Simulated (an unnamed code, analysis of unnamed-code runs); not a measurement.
# Charge state +1 of V_H in MgH2 (P4_2/mnm)

One charge state (+1) of a vacancy in MgH2 (P4_2/mnm), run in a cell of 144 host atoms with 1 H taken out.

Calculated with the unnamed code; plane-wave PAW DFT, PBEsol; relaxation and single points of a defect supercell at fixed charge in a uniform background.

## Step 1: Set-up

The cell holds 143 atoms: 48 Mg and 95 H. Cell: a = 10.787 Å, b = 16.181 Å, c = 12.663 Å, α = 54.1°, β = 54.1°, γ = 71.9°. It derives from MgH2 (space group P4_2/mnm). Nearest the centre at fractional (0.473, 0.518, 0.625): Mg108 at 1.93 Å, Mg40 at 1.95 Å, Mg134 at 1.95 Å, H47 at 2.48 Å, H42 at 2.74 Å, H45 at 2.74 Å, H140 at 2.74 Å, H124 at 2.74 Å. The cell carries charge +1.

Known beforehand: the electronic dielectric constant, (4.16, 4.16, 4.21), and the static one, (11.89, 11.89, 8.50), from a response run on this crystal (DFPT, PBEsol) at that run's own cell.

The cell's shortest repeat is 10.8 Å.

## Step 2: Relaxation, PBEsol

Each atom starts 0.05 Å or so off its site in a random direction. Forces are taken at the zone centre alone. The cell holds 1 electron fewer than the neutral one, with a uniform background that keeps it neutral on the whole.

Contents of qp1.relax_smeared/input.yaml:

```yaml
crystal:
  lattice:
    - [0.0, 4.47718515, 3.0077407]
    - [4.47718515, 0.0, 3.0077407]
    - [4.47718515, 4.47718515, 0.0]
  atoms:
    - { symbol: Mg, position: [0.25, 0.25, 0.25] }
    - { symbol: Mg, position: [0.75, 0.75, 0.75] }
    - { symbol: Mg, position: [0.0, 0.0, 0.0] }
    - { symbol: Mg, position: [0.5, 0.5, 0.5] }
    - { symbol: H, position: [0.0, 0.0, 0.69554375] }
    - { symbol: H, position: [0.5, 0.5, 0.19554375] }
    - { symbol: H, position: [0.44554375, 0.05445625, 0.75] }
    - { symbol: H, position: [0.94554375, 0.55445625, 0.25] }
    - { symbol: H, position: [0.0, 0.0, 0.30445625] }
    - { symbol: H, position: [0.5, 0.5, 0.80445625] }
    - { symbol: H, position: [0.05445625, 0.44554375, 0.75] }
    - { symbol: H, position: [0.55445625, 0.94554375, 0.25] }
  supercell: [2, 3, 2]
  defects: [{ vacancy: 43 }]
total_charge: 1
basis:
  ecutwfc: 420
  xc_grid: 2
hamiltonian:
  xc: pbesol
kpoints:
  mp_grid: { grid: [1, 1, 1] }
scf:
  occupations: { method: fermi_dirac, width: 0.01 }
  max_iter: 60
output:
  forces: true
  charged_corrections: { epsilon: [4.16, 4.16, 4.21], static_epsilon: [11.89, 11.89, 8.5] }
relax:
  f_tol: 0.01
  max_steps: 80
  random_displacement: { amplitude: 0.05, seed: 7 }
checkpoint:
  write: "../qp1.relax_smeared.run"
  compress: false
  write_wavefunctions: true
  write_every: 100000
```

The run is started by

```sh
dft run input.yaml --threads 4 --pin off --max-ram 7536MiB --backend cpu --events-out ev --progress --plain --runs-dir out
```

Numbers of over 12 decimals in the logs are rounded to 6 here.

Output:

```text
[... repeated set-up lines and file paths are left out, and long positions are rounded to six places ...]
Engine: dft, x86_64-unknown-linux-gnu
Pseudopotentials: kind: paw
Pseudopotential: Mg, paw, valence charge 10, recommended cutoff 420 eV (normal), Mg.paw
Pseudopotential: H, paw, valence charge 1, recommended cutoff 420 eV (normal), H.paw
Functional definition: PBEsol
  exchange = pbesol_x
  correlation = pbesol_c
Crystal: 143 atoms, lattice volume = 1446.977 Å³
Basis set: ecut = 420 eV, 28237 PW (Γ), exchange–correlation on 150×240×180 points (8 copies of the dense FFT grid, shifted against one another)
Bands: 430, of which v1, the nominal top of the filled ones, is band 287 counted from 1 (286 counted from 0)
Symmetry: 1 space group operations
k-points: 1
Non-local potential: Mg, projectors of the file, l = 0: 3, l = 1: 2, l = 2: 1
Non-local potential: H, projectors of the file, l = 0: 2, l = 1: 1
PAW form: soft (Blöchl's): semilocal exchange-correlation on the pseudo side does not see the compensation charge
PAW frozen core: Mg, regenerated for the run's functional, and the local potential with it (the file was generated under x = pbe(κ = 0.804, μ = 0.219515), c = pbe(β = 0.066725))
PAW one-centre angular grid: Mg, 110 points (default); XC on 64 Gauss nodes
PAW one-centre angular grid: H, 110 points (default); XC on 64 Gauss nodes
Initial density: superposition of atomic densities (neutral atoms scaled as one to the charged cell's electrons: chi_scale 0, normalization atom), corrected by the library's trained network
Initial wavefunctions: pseudopotential atomic-orbital guess
Functional: x = pbesol(κ = 0.804, μ = 0.123457), c = pbesol(β = 0.046)
SCF iter   1: F=—  HF=-93293.170339 eV  |F-HF|=—  |Δ(HF+E_count)|=         —  Δρ=8.38e-3  dr2=1.34e0  ethr=1.77e-3  ⟨swp⟩=6.0  Hψ=1756  notcnv=0  defer=80
preconditioner: auto → Resta (q_TF=auto, 2.339 Å⁻¹)  ε∞=2.9  [insulator: Δε(μ)=2.020 eV  Ē_g=9.870 eV  σ=0.010 eV  W_gap=1.00  n_scr=296 (ndim 8)  ℏωp=13.5 eV  f_vac=0.000  D(μ)=0.00/eV (n_scr^D=0)  ε∞_Penn≈2.9]
SCF iter   2: F=—  HF=-93292.811612 eV  |F-HF|=—  |Δ(HF+E_count)|=   3.59e-1  Δρ=4.14e-3  dr2=3.16e-1  ethr=2.33e-4  ⟨swp⟩=2.0  Hψ=500  notcnv=0  defer=138
SCF iter   3: F=—  HF=-93292.706186 eV  |F-HF|=—  |Δ(HF+E_count)|=   1.05e-1  Δρ=5.29e-4  dr2=5.63e-3  ethr=5.50e-5  ⟨swp⟩=3.0  Hψ=777  notcnv=0  defer=138
SCF iter   4: F=—  HF=-93292.706413 eV  |F-HF|=—  |Δ(HF+E_count)|=   2.27e-4  Δρ=1.25e-4  dr2=3.52e-4  ethr=9.80e-7  ⟨swp⟩=2.0  Hψ=533  notcnv=0  defer=138
SCF iter   5: F=—  HF=-93292.706345 eV  |F-HF|=—  |Δ(HF+E_count)|=   6.88e-5  Δρ=2.53e-5  dr2=1.01e-5  ethr=6.13e-8  ⟨swp⟩=2.0  Hψ=688  notcnv=0  defer=138
SCF iter   6: F=-93292.706345 eV  HF=-93292.706345 eV  |F-HF|=1.05e-7  |Δ(HF+E_count)|=   6.69e-7  Δρ=7.05e-6  dr2=7.79e-7  ethr=4.36e-10  ⟨swp⟩=4.0  Hψ=1100  notcnv=0
SCF 1 converged in 6 iterations: F = -93292.706345 eV  dr2 = 7.79e-7
  greatest PAW one-centre occupation: 1.000 electrons in one spin orbital (limit 2), on the Mg atom at site 119 (counted from 0), in its partial waves of l = 0
relax step   1: F+E_penalty+E_count = -93292.70634507 eV  Δ(F+E_penalty+E_count) = +0.000e0 eV  max|allowed force component| = 1.292e0 eV/Å  Δτ_max = 0.0000 Å  (6 SCF iters, dr2 threshold 2.50e-6 eV, accepted)
[... the SCF cycles and remarks between the steps are left out from here to the last step ...]
relax step   2: F+E_penalty+E_count = -93294.22380694 eV  Δ(F+E_penalty+E_count) = -1.517e0 eV  max|allowed force component| = 2.721e-1 eV/Å  Δτ_max = 0.1910 Å  (5 SCF iters, dr2 threshold 1.00e-4 eV, accepted)
relax step   3: F+E_penalty+E_count = -93294.49118032 eV  Δ(F+E_penalty+E_count) = -2.674e-1 eV  max|allowed force component| = 7.126e-2 eV/Å  Δτ_max = 0.1395 Å  (6 SCF iters, dr2 threshold 4.63e-6 eV, accepted)
relax step   4: F+E_penalty+E_count = -93294.50147026 eV  Δ(F+E_penalty+E_count) = -1.029e-2 eV  max|allowed force component| = 1.128e-2 eV/Å  Δτ_max = 0.0322 Å  (5 SCF iters, dr2 threshold 3.17e-7 eV, accepted)
SCF iter   1: F=—  HF=-93294.501845 eV  |F-HF|=—  |Δ(HF+E_count)|=         —  Δρ=1.66e-4  dr2=3.14e-4  ethr=5.32e-7  ⟨swp⟩=5.0  Hψ=805  notcnv=0  defer=138
SCF iter   2: F=—  HF=-93294.501776 eV  |F-HF|=—  |Δ(HF+E_count)|=   6.97e-5  Δρ=9.01e-5  dr2=9.45e-5  ethr=5.47e-8  ⟨swp⟩=1.0  Hψ=495  notcnv=0  defer=138
SCF iter   3: F=—  HF=-93294.501675 eV  |F-HF|=—  |Δ(HF+E_count)|=   1.01e-4  Δρ=5.87e-6  dr2=4.77e-7  ethr=1.65e-8  ⟨swp⟩=2.0  Hψ=387  notcnv=0  defer=138
SCF iter   4: F=-93294.501675 eV  HF=-93294.501675 eV  |F-HF|=1.38e-8  |Δ(HF+E_count)|=   1.90e-7  Δρ=1.71e-6  dr2=3.65e-8  ethr=1.74e-11  ⟨swp⟩=4.0  Hψ=1096  notcnv=0
SCF 5 converged in 4 iterations: F = -93294.501675 eV  dr2 = 3.65e-8
relax step   5: F+E_penalty+E_count = -93294.50167488 eV  Δ(F+E_penalty+E_count) = -2.046e-4 eV  max|allowed force component| = 1.600e-3 eV/Å  Δτ_max = 0.0037 Å  (4 SCF iters, accepted)
NSCF: frozen V_eff on 1 k-points
the band table was solved once a step of the walk had ended and its energy, with any forces and stress, was formed, with the checks that follow a solve (1722 applications of the Hamiltonian). They found nothing against the state; [...]
SCF converged after 4 iterations
Free energy (F): -93294.501675 eV
Harris-Foulkes:  -93294.501675 eV  (|F-HF|=1.38e-8)
Internal energy: -93294.501675 eV  (E = F + TS)
E sigma→0 (E₀):  -93294.501675 eV
Fermi energy:    3.604010 eV
--- Per-component energies (eV) ---
  E_band       = -17901.198875
  E_kinetic    = 4943.553420
  E_local      = -82582.705514  (includes V_loc(G=0)·N_el)
  E_nonlocal   = 4729.803544
  E_hartree    = 29611.613623
  E_xc         = -2225.657184
  E_vxc        = -2892.599436  (∫ρ·V_xc dr)
  E_paw        = -13533.286210  (= ΣΔE_a)
  E_vpaw       = -1322.357351  (= ΣTr[D̂ρ^β])
  E_aug_tail   = -0.120600  (compensation charges beyond the density's cutoff)
  E_ewald      = -34240.528144
  E_core_change = 2.825389  (= ΣΔE_core)
  E_smearing   = -0.000000  (= −TS)
  E_closure    = -0.000000  (closes the sum)
  E_deformation_potential = 10.119525  (in the stress; not in F)
  Σ components = -93294.501675   (vs F -93294.501675, Δ=0.00e0)
--- Forces (eV/Å), atoms counted from 1 ---
  atom   1  Mg     0.00001401    -0.00028364     0.00066656
  atom   2  Mg     0.00121223    -0.00082360     0.00099090
  [... 37 atoms left out ...]
  atom  40  Mg    -0.00040306     0.00063889    -0.00004727
  [... 1 atom left out ...]
  atom  42  H      0.00008199    -0.00045326    -0.00019097
  [... 2 atoms left out ...]
  atom  45  H      0.00032672    -0.00015267    -0.00000378
  [... 1 atom left out ...]
  atom  47  H      0.00032797    -0.00044970     0.00072061
  [... 57 atoms left out ...]
  atom 105  H     -0.00011200    -0.00082299     0.00014682
  [... 2 atoms left out ...]
  atom 108  Mg     0.00051237    -0.00025598     0.00077747
  [... 3 atoms left out ...]
  atom 112  H      0.00038221     0.00037322    -0.00047937
  atom 113  H      0.00055732     0.00005607    -0.00000153
  [... 2 atoms left out ...]
  atom 116  H     -0.00003036    -0.00035814    -0.00081656
  [... 17 atoms left out ...]
  atom 134  Mg    -0.00059480     0.00047661    -0.00100349
  [... 9 atoms left out ...]
  max |Σ_I F_I| component: 5.49e-5 eV/Å
--- Charged-cell corrections in eV (Makov–Payne, q = +1.000 e, ε = [11.890, 11.890, 8.500]) ---
  F (periodic)     = -93294.501675  (uncorrected; the corrections below are reported, never added to it)
  E_corr1          = +0.167204  (monopole, q²α_M/2ε̄L, of the cell on which ε is isotropic)
  F Makov-Payne    = -93294.334471  (F + E_corr1; no measured alignment; for a localised charge, not one spread in a band: unchecked)
  no potential alignment in this run, which stands beside a crystal: run the host's input off dft write-host-input, and read the two finished runs by dft place-levels (neither reads a slab, a wire or a sheet, whose cell leaves a vacuum)
--- Band table (eV) ---
  k-point 0: bands = ["-71.6694", "-71.6691", "-71.6115", "-71.3988", [... 422 left out ...] "12.9584", "12.9668", "12.9829", "13.0564"]
--- Relaxed structure (5 steps of the walk, 5 accepted, 0 SCFs on fresh bases) ---
  F+E_penalty+E_count = -93294.50167488 eV   max|allowed force component| = 1.600e-3 eV/Å
  atoms:
    - { symbol: Mg, position: [0.125809, 0.083305, 0.124918] }
    - { symbol: Mg, position: [0.377657, 0.248727, 0.374754] }
    [... 37 atoms left out ...]
    - { symbol: Mg, position: [0.216158, 0.503597, 0.764290] }
    [... 1 atom left out ...]
    - { symbol: H, position: [0.255747, 0.497665, 0.600864] }
    [... 2 atoms left out ...]
    - { symbol: H, position: [0.254953, 0.498606, 0.896780] }
    [... 1 atom left out ...]
    - { symbol: H, position: [0.283401, 0.644342, 0.624547] }
    [... 57 atoms left out ...]
    - { symbol: H, position: [0.736508, 0.502311, 0.408726] }
    [... 2 atoms left out ...]
    - { symbol: Mg, position: [0.648404, 0.401604, 0.624457] }
    [... 3 atoms left out ...]
    - { symbol: H, position: [0.497877, 0.343222, 0.839952] }
    - { symbol: H, position: [0.738079, 0.501103, 0.601707] }
    [... 2 atoms left out ...]
    - { symbol: H, position: [0.496588, 0.344307, 0.647372] }
    [... 17 atoms left out ...]
    - { symbol: Mg, position: [0.494403, 0.689577, 0.485730] }
    [... 9 atoms left out ...]
```

It took 60 s on 4 threads of Intel Xeon Platinum 8259CL at 2.50GHz (Skylake/Cascade Lake), shared host; peak memory 2.3 GiB.

The steps of the relaxation:

```
step  energy less that of the first step (eV)  largest force component (eV/Å)
   1                                   0.0000                          1.2923
   2                                  -1.5175                          0.2721
   3                                  -1.7848                          0.0713
   4                                  -1.7951                          0.0113
   5                                  -1.7953                          0.0016
```

The atoms that moved most (Å, from the sites as typed, ahead of the random displacement):

```
 atom      dx      dy      dz  length
Mg134   0.179  -0.179   0.172   0.306
 Mg40   0.175  -0.176  -0.172   0.302
Mg108  -0.208   0.204   0.004   0.291
 H130   0.051  -0.068   0.160   0.182
  H46   0.054  -0.069  -0.157   0.180
  H95  -0.127   0.104   0.004   0.164
 H116   0.103  -0.075   0.077   0.149
 H112   0.062  -0.090   0.075   0.132
```

The largest force component ends at 0.0016 eV/Å, within the tolerance of 0.01 eV/Å. The energy fell by 1.80 eV, counted from the randomly displaced start.

Neighbours of the ideal centre at the end:

```
 atom  distance (Å)
Mg108         2.219
 Mg40         2.240
Mg134         2.244
  H47         2.398
 H116         2.600
 H112         2.615
 H105         2.624
 H113         2.640
 H124         2.661
 H140         2.664
  H42         2.669
  H45         2.675
```

[end of part 1 of 2]

[Logs are printed without paths, hosts, clocks, repeated set-up lines and the standing remarks that a program may print on its own settings, such as how far it seeks lower states.]

[Hosts, paths, dates, database ids (printed as entryN), source tags and the programs' standing remarks are cut or masked in the printed files.]

[A defect's name tells the site on which it was built; relaxed atoms can leave that site.]

[For some hosts the program warned that the k-mesh of the response run may be too coarse for force constants and the static dielectric constant; such warnings are not shown here.]
